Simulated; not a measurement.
## Mg, mode at q = (0, 0, -0.5) of 32.4i cm⁻¹, pattern of space group no. 63: energy from the parent against largest atomic shift, fitted and tested on a withheld row

System: Mg, mode at q = (0, 0, -0.5) of 32.4i cm⁻¹, pattern of space group no. 63, 2 Mg in the cell. Cell as run: a = 3.081, b = 3.081, c = 5.031 Å, angles 90.0, 90.0, 109.5°, 2 atoms. From the study “What Mg (Im-3m, 1 atom in the cell) distorts into”.

Method: DFT PBEsol, scalar-relativistic, plane waves, PseudoDojo norm-conserving pseudopotentials. Settings shared by all rows: cutoff 1142.88 eV, Methfessel-Paxton occupations, smearing width 0.15 eV. How so shallow a well moves with the k mesh was not tested. Each path keeps the symmetry of its pattern, so a lower phase may lie along a pattern not tried. A phonon run warned that its eigensolver left some bands unconverged in a pass.

The table, with one value held back:

```csv
largest atomic shift (Å),energy from the parent (meV/atom)
0,0.000
0.04,-0.071
0.08,?
0.14,-0.480
0.22,0.373
0.32,6.867
```

**Question.** What energy from the parent should the row at largest atomic shift = 0.08 Å hold? Fit a suitable law to the other rows.

**Law.** Measured from the parent, where it is zero, the energy is expanded in even powers of the amplitude, as for a mode whose two signs are alike. In symbols, E = c2 u² + c4 u⁴ + c6 u⁶, with energy from the parent in meV/atom.

**Fit.** Least squares on 4 rows gives c2 = -46.6043, c4 = 1132.97 and c6 = -224.206.

```csv
largest atomic shift (Å),computed,fit,computed − fit
0.04,-0.071,-0.0717,0.0007
0.14,-0.480,-0.4799,-0.0001
0.22,0.373,0.3730,0.0000
0.32,6.867,6.8670,0.0000
```

The quadratic term is negative, so the parent is unstable along this mode; the fit's minimum lies at u = 0.144 Å, 0.481 meV/atom down.

**Prediction.** At largest atomic shift = 0.08 Å the law predicts -0.2519 meV/atom. The computed value is -0.250 meV/atom, 0.0019 above the prediction. The row lies between fitted rows, so this is an interpolation.

Wall times in the study that this comes from, which may hold more runs than are used here (PBEsol, Mg, cutoff 1142.9 eV), all on 4 threads of Arm Neoverse V2, shared host:

| run | atoms | k-mesh | q-mesh | runs | wall time |
| --- | --- | --- | --- | --- | --- |
| SCF | 1 | 8×8×8 | – | 1 | 0.34 s |
| cell relaxation | 1 | 16×16×16 | – | 2 | 3.2 to 5.8 s each |
| SCF | 1 | 16×16×16 | – | 2 | 1.3 s each |
| DFPT phonons | 1 | 16×16×16 | 4×4×4 | 1 | 3.3 min |
| SCF | 2 | 14×14×8 | – | 6 | 5 to 8 s each |

[Logs are printed without paths, hosts, clocks, repeated set-up lines and the standing remarks that a program may print on its own settings, such as how far it seeks lower states.]

[Hosts, paths, dates, database ids (printed as entryN), source tags and the programs' standing remarks are cut or masked in the printed files.]
